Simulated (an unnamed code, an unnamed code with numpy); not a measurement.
## La2O3: Seebeck coefficient, 900 K against p-type doping, fitted and tested on a withheld row

System: La2O3, 2 La and 3 O in the cell, space group P6/mmm. Cell as run: a = 6.303, b = 6.303, c = 3.252 Å, angles 90.0, 90.0, 120.0°, 5 atoms. From the study “Band extrema and thermoelectric coefficients of La2O3”.

Method: DFT PBEsol, scalar-relativistic, plane waves, PAW; PAW set soft_1 (unnamed code). Settings shared by all rows: cutoff 600 eV. Semilocal functionals usually give gaps that are too small, and light masses that are too light along with them. Spin–orbit coupling is left out, which can shift and split bands of the heavier elements.

Boltzmann transport in rigid bands with a constant relaxation time, without phonon drag. Mean of the diagonal.

Computed values, one withheld:

| p-type doping (cm⁻³) | Seebeck coefficient, 900 K (μV/K) |
| --- | --- |
| 1.000e17 | ? |
| 1.000e18 | 590.6 |
| 3.000e18 | 496.4 |
| 1.000e19 | 393.5 |
| 3.000e19 | 301.1 |
| 1.000e20 | 205.3 |
| 3.000e20 | 132.0 |
| 1.000e21 | 87.7 |

Fit the rows given and predict the Seebeck coefficient, 900 K at p-type doping = 1.000e17 cm⁻³.

**Law.** For a non-degenerate semiconductor the Seebeck coefficient moves by (k/e) ln 10 = 198 μV/K for each decade of carriers, a straight line in log10 n. Only rows with |S| over 200 μV/K (a picked bound, near the onset of degeneracy) and past any maximum of |S| are used. In symbols, S = c0 + c1 log10 n, with Seebeck coefficient, 900 K in μV/K.

**Fit.** Least squares on 5 rows: the means are 18.9908 for log10 n and 397.38 for the value; the sums about the means are Sxx = 2.50063 and Sxy = -483.013. So c1 = Sxy/Sxx = -193.156 and c0 = 397.38 − c1 × 18.9908 = 4065.57.

| p-type doping (cm⁻³) | log10 n | computed | fit | computed − fit |
| --- | --- | --- | --- | --- |
| 1.000e18 | 18 | 590.6 | 588.76 | 1.84 |
| 3.000e18 | 18.477 | 496.4 | 496.63 | -0.23 |
| 1.000e19 | 19 | 393.5 | 395.61 | -2.11 |
| 3.000e19 | 19.477 | 301.1 | 303.47 | -2.37 |
| 1.000e20 | 20 | 205.3 | 202.45 | 2.85 |

The slope is -193 μV/K a decade, 97 % of the non-degenerate 198.

**Prediction.** At p-type doping = 1.000e17 cm⁻³, log10 n = 17, so the law predicts 781.92 μV/K. The computed value is 767.7 μV/K, 14.22 below the prediction (1.8 % of it). The row lies beyond the fitted rows, so this is an extrapolation. The miss is 6.8 times the rms residual of the fit, 2.08.

So the prediction fails: the law follows the fitted rows but not this one.

Wall times in the study that this comes from, which may hold more runs than are used here (unnamed code, PBEsol, La2O3, 5 atoms, cutoff 600 eV), all on 4 threads of Arm Neoverse V2, shared host:

| run | k-mesh | dense mesh | runs | wall time |
| --- | --- | --- | --- | --- |
| SCF | 3×3×6 | – | 1 | 2.4 s |
| cell relaxation | 6×6×8 | – | 2 | 22 to 30 s each |
| SCF, dense-mesh levels and bands, from a saved state | 6×6×8 | 12×12×16 | 1 | 12 s |
| SCF and states at listed k-points, from a saved state | 6×6×8 | – | 1 | 9.3 s |

Each time is that of one step. Some steps read the files of earlier runs, which need not all be listed here.

[Hosts, paths, dates, database ids (printed as entryN), source tags and the programs' standing remarks are cut or masked in the printed files.]
